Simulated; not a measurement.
# The vacancy V_Na in NaCl (Fm-3m) at charge +1

How does the lattice of NaCl (Fm-3m) respond to V_Na at charge +1, and which states lie at the filling edge? The model is a cell of 54 host atoms with 1 Na taken out.

Main program and level: unnamed code; plane-wave PAW DFT, PBEsol; relaxation and single points of a defect supercell at fixed charge in a uniform background.

### 1. Set-up

The cell holds 53 atoms: 26 Na and 27 Cl. Cell: a = 11.883 Å, b = 11.883 Å, c = 11.883 Å, α = 60.0°, β = 60.0°, γ = 60.0°. It derives from NaCl (space group Fm-3m). Nearest the centre at fractional (0.667, 0.667, 0.333): Cl28 at 2.80 Å, Cl44 at 2.80 Å, Cl32 at 2.80 Å, Cl46 at 2.80 Å, Cl34 at 2.80 Å, Cl50 at 2.80 Å, Na35 at 3.96 Å, Na39 at 3.96 Å. The cell carries charge +1.

As a file:

```xyz
53
Lattice="0.0000 8.4029 8.4029 8.4029 0.0000 8.4029 8.4029 8.4029 0.0000" Properties=species:S:1:pos:R:3 pbc="T T T"
Na    0.0000    0.0000    0.0000
Cl    2.8010    2.8010    2.8010
Na    2.8010    2.8010    0.0000
Cl    5.6019    5.6019    2.8010
Na    5.6019    5.6019    0.0000
Cl    8.4029    8.4029    2.8010
Na    2.8010    0.0000    2.8010
Cl    5.6019    2.8010    5.6019
Na    5.6019    2.8010    2.8010
Cl    8.4029    5.6019    5.6019
Na    8.4029    5.6019    2.8010
Cl   11.2038    8.4029    5.6019
Na    5.6019    0.0000    5.6019
Cl    8.4029    2.8010    8.4029
Na    8.4029    2.8010    5.6019
Cl   11.2038    5.6019    8.4029
Na   11.2038    5.6019    5.6019
Cl   14.0048    8.4029    8.4029
Na    0.0000    2.8010    2.8010
Cl    2.8010    5.6019    5.6019
Na    2.8010    5.6019    2.8010
Cl    5.6019    8.4029    5.6019
Na    5.6019    8.4029    2.8010
Cl    8.4029   11.2038    5.6019
Na    2.8010    2.8010    5.6019
Cl    5.6019    5.6019    8.4029
Na    5.6019    5.6019    5.6019
Cl    8.4029    8.4029    8.4029
Na    8.4029    8.4029    5.6019
Cl   11.2038   11.2038    8.4029
Na    5.6019    2.8010    8.4029
Cl    8.4029    5.6019   11.2038
Na    8.4029    5.6019    8.4029
Cl   11.2038    8.4029   11.2038
Na   11.2038    8.4029    8.4029
Cl   14.0048   11.2038   11.2038
Na    0.0000    5.6019    5.6019
Cl    2.8010    8.4029    8.4029
Na    2.8010    8.4029    5.6019
Cl    5.6019   11.2038    8.4029
Na    5.6019   11.2038    5.6019
Cl    8.4029   14.0048    8.4029
Na    2.8010    5.6019    8.4029
Cl    5.6019    8.4029   11.2038
Na    5.6019    8.4029    8.4029
Cl    8.4029   11.2038   11.2038
Na    8.4029   11.2038    8.4029
Cl   11.2038   14.0048   11.2038
Na    5.6019    5.6019   11.2038
Cl    8.4029    8.4029   14.0048
Cl   11.2038   11.2038   14.0048
Na   11.2038   11.2038   11.2038
Cl   14.0048   14.0048   14.0048
```

Known beforehand: the electronic dielectric constant, 2.56, and the static one, 6.02, from a response run on this crystal (DFPT, PBEsol) at that run's own cell.

The cell's shortest repeat is 11.9 Å.

### 2. Relaxing the atoms, PBEsol

Each atom starts 0.05 Å or so off its site in a random direction: a symmetric start keeps its symmetry, and would miss off-centre moves and Jahn–Teller distortions. Forces are taken at one point at (¼, ¼, ¼). The cell holds 1 electron fewer than the neutral one, with a uniform background that keeps it neutral on the whole.

A first try with fixed occupations did not converge (60 cycles in all, 36 s). This run has a Fermi–Dirac width of 0.01 eV.

The input, qp1.relax_smeared/input.yaml:

```yaml
crystal:
  lattice:
    - [0.0, 2.80096063, 2.80096063]
    - [2.80096063, 0.0, 2.80096063]
    - [2.80096063, 2.80096063, 0.0]
  atoms:
    - { symbol: Na, position: [0.0, 0.0, 0.0] }
    - { symbol: Cl, position: [0.5, 0.5, 0.5] }
  supercell: [3, 3, 3]
  defects: [{ vacancy: 50 }]
total_charge: 1
basis:
  ecutwfc: 420
  xc_grid: 2
hamiltonian:
  xc: pbesol
  pseudopotentials: { kind: paw, paw: { folder: soft_1 }, xc_functional: pbe }
kpoints:
  mp_grid: { grid: [1, 1, 1], shift: [0.25, 0.25, 0.25] }
scf:
  occupations: { method: fermi_dirac, width: 0.01 }
  max_iter: 60
output:
  forces: true
  charged_corrections: { epsilon: 2.56, static_epsilon: 6.02 }
relax:
  f_tol: 0.02
  max_steps: 80
  random_displacement: { amplitude: 0.05, seed: 6413 }
checkpoint:
  write: "../qp1.relax_smeared.run"
  compress: false
  write_wavefunctions: true
  write_every: 100000
```

Run with:

```bash
$ dft run input.yaml --threads 4 --pin off --max-ram 15073MiB --backend cpu --events-out ev --progress --plain --runs-dir out
```

Numbers of over 12 decimals in the logs are rounded to 6 here.

The program printed:

```text
[... repeated set-up lines and file paths are left out, and long positions are rounded to six places ...]
Engine: dft, x86_64-unknown-linux-gnu
Pseudopotentials: kind: paw
Pseudopotential: Na, paw, valence charge 9, recommended cutoff 420 eV (normal), soft_1/Na.paw
Pseudopotential: Cl, paw, valence charge 7, recommended cutoff 420 eV (normal), soft_1/Cl.paw
Functional definition: PBEsol
  exchange = pbesol_x
  correlation = pbesol_c
Crystal: 53 atoms, lattice volume = 1186.628 Å³
Basis set: ecut = 420 eV, 23289 PW (Γ), exchange–correlation on 160×160×160 points (8 copies of the dense FFT grid, shifted against one another)
Bands: 264, of which v1, the nominal top of the filled ones, is band 211 counted from 1 (210 counted from 0)
Symmetry: 1 space group operations
k-points: 1
Non-local potential: Na, projectors of the file, l = 0: 3, l = 1: 2, l = 2: 1
Non-local potential: Cl, projectors of the file, l = 0: 2, l = 1: 2, l = 2: 1
PAW form: soft (Blöchl's): semilocal exchange-correlation on the pseudo side does not see the compensation charge
PAW frozen core: Na, regenerated for the run's functional, and the local potential with it (the file was generated under x = pbe(κ = 0.804, μ = 0.219515), c = pbe(β = 0.066725))
PAW frozen core: Cl, regenerated for the run's functional, and the local potential with it (the file was generated under x = pbe(κ = 0.804, μ = 0.219515), c = pbe(β = 0.066725))
PAW one-centre angular grid: Na, 110 points (default); XC on 64 Gauss nodes
PAW one-centre angular grid: Cl, 110 points (default); XC on 64 Gauss nodes
Initial density: superposition of atomic densities (chi_scale 0.1, normalization cell, long waves kept (reshape's long-wave potential 0.27 eV rms))
Initial wavefunctions: pseudopotential atomic-orbital guess
Functional: x = pbesol(κ = 0.804, μ = 0.123457), c = pbesol(β = 0.046)
SCF iter   1: F=—  HF=-67139.093505 eV  |F-HF|=—  |Δ(HF+E_count)|=         —  Δρ=7.85e-2  dr2=6.81e1  ethr=3.10e-3  ⟨swp⟩=6.0  Hψ=964  notcnv=0  defer=35
preconditioner: auto → Resta (q_TF=auto, 2.296 Å⁻¹)  ε∞=3.0  [insulator: Δε(μ)=0.054 eV  Ē_g=11.121 eV  σ=0.010 eV  W_gap=0.87  n_scr=258 (ndim 8)  ℏωp=15.8 eV  f_vac=0.005  D(μ)=26.05/eV (n_scr^D=168)  ε∞_Penn≈3.0]
SCF iter   2: F=—  HF=-67112.802642 eV  |F-HF|=—  |Δ(HF+E_count)|=    2.63e1  Δρ=2.99e-2  dr2=1.78e1  ethr=3.10e-3  ⟨swp⟩=3.0  Hψ=534  notcnv=0  defer=43
SCF iter   3: F=—  HF=-67108.169079 eV  |F-HF|=—  |Δ(HF+E_count)|=    4.63e0  Δρ=1.43e-2  dr2=3.51e0  ethr=3.10e-3  ⟨swp⟩=4.0  Hψ=507  notcnv=0  defer=43
SCF iter   4: F=—  HF=-67107.536227 eV  |F-HF|=—  |Δ(HF+E_count)|=   6.33e-1  Δρ=7.81e-3  dr2=9.74e-1  ethr=8.32e-4  ⟨swp⟩=3.0  Hψ=231  notcnv=0  defer=43
SCF iter   5: F=—  HF=-67107.411392 eV  |F-HF|=—  |Δ(HF+E_count)|=   1.25e-1  Δρ=5.45e-3  dr2=4.17e-1  ethr=2.31e-4  ⟨swp⟩=3.0  Hψ=322  notcnv=0  defer=43
SCF iter   6: F=—  HF=-67107.380908 eV  |F-HF|=—  |Δ(HF+E_count)|=   3.05e-2  Δρ=4.27e-3  dr2=4.83e-1  ethr=9.89e-5  ⟨swp⟩=2.0  Hψ=230  notcnv=0  defer=43
SCF iter   7: F=—  HF=-67107.368815 eV  |F-HF|=—  |Δ(HF+E_count)|=   1.21e-2  Δρ=1.05e-3  dr2=2.04e-2  ethr=9.89e-5  ⟨swp⟩=1.0  Hψ=221  notcnv=0  defer=43
SCF iter   8: F=—  HF=-67107.371363 eV  |F-HF|=—  |Δ(HF+E_count)|=   2.55e-3  Δρ=1.22e-3  dr2=3.32e-2  ethr=4.83e-6  ⟨swp⟩=3.0  Hψ=322  notcnv=0  defer=43
SCF iter   9: F=—  HF=-67107.370707 eV  |F-HF|=—  |Δ(HF+E_count)|=   6.56e-4  Δρ=6.68e-4  dr2=7.09e-3  ethr=4.83e-6  ⟨swp⟩=1.0  Hψ=304  notcnv=0  defer=43
SCF iter  10: F=—  HF=-67107.371290 eV  |F-HF|=—  |Δ(HF+E_count)|=   5.83e-4  Δρ=1.90e-4  dr2=1.04e-3  ethr=1.68e-6  ⟨swp⟩=1.0  Hψ=221  notcnv=0  defer=43
SCF iter  11: F=—  HF=-67107.371338 eV  |F-HF|=—  |Δ(HF+E_count)|=   4.81e-5  Δρ=7.24e-5  dr2=1.20e-4  ethr=2.47e-7  ⟨swp⟩=2.0  Hψ=222  notcnv=0  defer=43
SCF iter  12: F=—  HF=-67107.371345 eV  |F-HF|=—  |Δ(HF+E_count)|=   7.13e-6  Δρ=7.97e-5  dr2=1.88e-4  ethr=2.85e-8  ⟨swp⟩=2.0  Hψ=263  notcnv=0  defer=43
SCF iter  13: F=—  HF=-67107.371341 eV  |F-HF|=—  |Δ(HF+E_count)|=   4.31e-6  Δρ=2.52e-5  dr2=1.37e-5  ethr=2.85e-8  ⟨swp⟩=1.0  Hψ=221  notcnv=0  defer=43
SCF iter  14: F=—  HF=-67107.371340 eV  |F-HF|=—  |Δ(HF+E_count)|=   6.62e-7  Δρ=1.90e-5  dr2=1.29e-5  ethr=2.37e-9  ⟨swp⟩=4.0  Hψ=650  notcnv=0
SCF iter  15: F=-67107.371339 eV  HF=-67107.371340 eV  |F-HF|=5.08e-7  |Δ(HF+E_count)|=   4.36e-7  Δρ=6.01e-6  dr2=8.39e-7  ethr=2.37e-9  ⟨swp⟩=2.0  Hψ=574  notcnv=0
SCF 1 converged in 15 iterations: F = -67107.371339 eV  dr2 = 8.39e-7
  greatest PAW one-centre occupation: 0.999 electrons in one spin orbital (limit 2), on the Na atom at site 34 (counted from 0), in its partial waves of l = 0
relax step   1: F+E_penalty+E_count = -67107.37133932 eV  Δ(F+E_penalty+E_count) = +0.000e0 eV  max|allowed force component| = 2.039e-1 eV/Å  Δτ_max = 0.0000 Å  (15 SCF iters, dr2 threshold 1.00e-5 eV, accepted)
[... the SCF cycles and remarks between the steps are left out from here to the last step ...]
relax step   2: F+E_penalty+E_count = -67107.54065697 eV  Δ(F+E_penalty+E_count) = -1.693e-1 eV  max|allowed force component| = 8.584e-2 eV/Å  Δτ_max = 0.1165 Å  (17 SCF iters, dr2 threshold 2.60e-6 eV, accepted)
relax step   3: F+E_penalty+E_count = -67107.57676529 eV  Δ(F+E_penalty+E_count) = -3.611e-2 eV  max|allowed force component| = 1.237e-2 eV/Å  Δτ_max = 0.0549 Å  (18 SCF iters, dr2 threshold 4.61e-7 eV, accepted)
iter 1 solved again at ethr=6.20e-11 eV; its pass at ethr=3.10e-3 eV (dr2=2.62e-7 eV) is discarded
SCF iter   1: F=—  HF=-67107.576872 eV  |F-HF|=—  |Δ(HF+E_count)|=         —  Δρ=2.94e-6  dr2=2.64e-7  ethr=6.20e-11  ⟨swp⟩=1.0  Hψ=734  notcnv=0  defer=43
SCF iter   2: F=—  HF=-67107.576765 eV  |F-HF|=—  |Δ(HF+E_count)|=   1.06e-4  Δρ=3.00e-6  dr2=1.70e-7  ethr=6.20e-11  ⟨swp⟩=2.0  Hψ=433  notcnv=0  defer=43
SCF iter   3: F=—  HF=-67107.576765 eV  |F-HF|=—  |Δ(HF+E_count)|=   2.07e-8  Δρ=1.96e-6  dr2=1.16e-7  ethr=4.02e-11  ⟨swp⟩=1.0  Hψ=221  notcnv=0  defer=43
SCF iter   4: F=-67107.576765 eV  HF=-67107.576765 eV  |F-HF|=7.22e-8  |Δ(HF+E_count)|=   1.18e-9  Δρ=1.69e-6  dr2=8.15e-8  ethr=2.37e-11  ⟨swp⟩=4.0  Hψ=589  notcnv=0
SCF 4 converged in 4 iterations: F = -67107.576765 eV  dr2 = 8.15e-8
relax step   4: F+E_penalty+E_count = -67107.57676540 eV  Δ(F+E_penalty+E_count) = -1.125e-7 eV  max|allowed force component| = 1.239e-2 eV/Å  Δτ_max = 0.0000 Å  (4 SCF iters, accepted)
NSCF: frozen V_eff on 1 k-points
the band table was solved once a step of the walk had ended and its energy, with any forces and stress, was formed, with the checks that follow a solve (1222 applications of the Hamiltonian). They found nothing against the state; [...]
SCF converged after 4 iterations
Free energy (F): -67107.576765 eV
Harris-Foulkes:  -67107.576765 eV  (|F-HF|=7.22e-8)
Internal energy: -67107.548104 eV  (E = F + TS)
E sigma→0 (E₀):  -67107.562435 eV
Entropy (-TS):   -0.028661 eV (-0.541 meV/atom)
Fermi energy:    0.937211 eV
--- Per-component energies (eV) ---
  E_band       = -6131.014998
  E_kinetic    = 7074.173692
  E_local      = -44338.534691  (includes V_loc(G=0)·N_el)
  E_nonlocal   = 8100.658975
  E_hartree    = 15010.844137
  E_xc         = -3824.532025
  E_vxc        = -4364.392071  (∫ρ·V_xc dr)
  E_paw        = -24695.124774  (= ΣΔE_a)
  E_vpaw       = -2624.615719  (= ΣTr[D̂ρ^β])
  E_aug_tail   = 0.003491  (compensation charges beyond the density's cutoff)
  E_ewald      = -24438.576618
  E_core_change = 3.539709  (= ΣΔE_core)
  E_smearing   = -0.028661  (= −TS)
  E_closure    = 0.000000  (closes the sum)
  E_deformation_potential = 10.017743  (in the stress; not in F)
  Σ components = -67107.576765   (vs F -67107.576765, Δ=0.00e0)
--- Forces (eV/Å), atoms counted from 1 ---
  atom   1  Na     0.00008762    -0.00146120     0.01009614
  atom   2  Cl     0.00084452     0.00375923    -0.00013200
  [... 25 atoms left out ...]
  atom  28  Cl     0.00007642    -0.00326622    -0.00274968
  [... 3 atoms left out ...]
  atom  32  Cl     0.00506121    -0.00019463     0.00252399
  atom  33  Na     0.00444320     0.00000664    -0.00284158
  atom  34  Cl     0.00384967    -0.00425499    -0.00412539
  atom  35  Na    -0.00238038     0.00227354     0.00160056
  [... 8 atoms left out ...]
  atom  44  Cl    -0.00397613     0.00528602    -0.00040324
  [... 1 atom left out ...]
  atom  46  Cl    -0.00239778     0.00224616     0.00224949
  atom  47  Na    -0.00002783    -0.00043142    -0.00069046
  [... 2 atoms left out ...]
  atom  50  Cl    -0.00176759    -0.00068668     0.00672396
  [... 1 atom left out ...]
  atom  52  Na     0.00086713    -0.00319313    -0.00472797
  [... 1 atom left out ...]
  max |Σ_I F_I| component: 2.43e-5 eV/Å
--- Charged-cell corrections in eV (Makov–Payne, q = +1.000 e, ε = 6.020) ---
  F (periodic)     = -67107.576765  (uncorrected; the corrections below are reported, never added to it)
  E_corr1          = +0.326282  (monopole, q²α_M/2εL)
  F Makov-Payne    = -67107.250483  (F + E_corr1; no measured alignment; for a localised charge, not one spread in a band: unchecked)
  no potential alignment in this run, which stands beside a crystal: run the host's input off dft write-host-input, and read the two finished runs by dft place-levels (neither reads a slab, a wire or a sheet, whose cell leaves a vacuum)
--- Band table (eV) ---
  k-point 0: bands = ["-47.5589", "-47.5585", "-47.5571", "-47.5571", [... 256 left out ...] "10.9071", "10.9092", "10.9108", "10.9163"]
--- Relaxed structure (4 steps of the walk, 4 accepted, 0 SCFs on fresh bases) ---
  F+E_penalty+E_count = -67107.57676540 eV   max|allowed force component| = 1.239e-2 eV/Å
  atoms:
    - { symbol: Na, position: [0.001798, 0.001304, -0.000801] }
    - { symbol: Cl, position: [0.167108, 0.167043, 0.166740] }
    [... 25 atoms left out ...]
    - { symbol: Cl, position: [0.494828, 0.494215, 0.505601] }
    [... 3 atoms left out ...]
    - { symbol: Cl, position: [0.494648, 0.839273, 0.160161] }
    - { symbol: Na, position: [0.337539, 0.666655, 0.332708] }
    - { symbol: Cl, position: [0.494999, 0.839132, 0.505630] }
    - { symbol: Na, position: [0.337971, 0.666923, 0.662142] }
    [... 8 atoms left out ...]
    - { symbol: Cl, position: [0.839633, 0.494442, 0.160281] }
    [... 1 atom left out ...]
    - { symbol: Cl, position: [0.839724, 0.494267, 0.505843] }
    - { symbol: Na, position: [0.667247, 0.337813, 0.662171] }
    [... 2 atoms left out ...]
    - { symbol: Cl, position: [0.839527, 0.838994, 0.160929] }
    [... 1 atom left out ...]
    - { symbol: Na, position: [0.667546, 0.666830, 0.663114] }
    [... 1 atom left out ...]
```

Run time: 52 s. Hardware: 4 threads of Intel Xeon Platinum 8559C (Emerald Rapids), shared host; peak memory 2 GiB.

The steps of the relaxation:

```csv
step,energy less that of the first step (eV),largest force component (eV/Å)
1,0.0000,0.2039
2,-0.1693,0.0858
3,-0.2054,0.0124
4,-0.2054,0.0124
```

The atoms that moved most (Å, from the sites as typed, ahead of the random displacement, the mean shift of all atoms taken out):

```csv
atom,dx,dy,dz,length
Cl32,-0.004,-0.102,-0.001,0.102
Cl46,0.002,0.101,0.000,0.101
Cl44,-0.099,-0.003,0.001,0.099
Cl28,0.000,0.002,-0.098,0.098
Cl34,0.097,0.003,0.001,0.097
Cl50,0.001,0.002,0.094,0.094
Na9,0.038,-0.037,0.002,0.053
Na21,-0.037,0.037,-0.001,0.052
```

The largest force component ends at 0.0124 eV/Å, within the tolerance of 0.02 eV/Å. The energy fell by 0.21 eV, counted from the randomly displaced start.

Neighbours of the ideal centre at the end:

```csv
atom,distance (Å)
Cl28,2.893
Cl34,2.897
Cl50,2.901
Cl32,2.901
Cl44,2.901
Cl46,2.904
Na21,3.907
Na35,3.907
Na47,3.908
Na9,3.910
Na37,3.912
Na33,3.915
Na13,3.916
Na45,3.921
Na49,3.923
Na39,3.924
```

[end of part 1 of 2]

[Logs are printed without paths, hosts, clocks, repeated set-up lines and the standing remarks that a program may print on its own settings, such as how far it seeks lower states.]

[Hosts, paths, dates, database ids (printed as entryN), source tags and the programs' standing remarks are cut or masked in the printed files.]

[A defect's name tells the site on which it was built; relaxed atoms can leave that site.]

[For some hosts the program warned that the k-mesh of the response run may be too coarse for force constants and the static dielectric constant; such warnings are not shown here.]
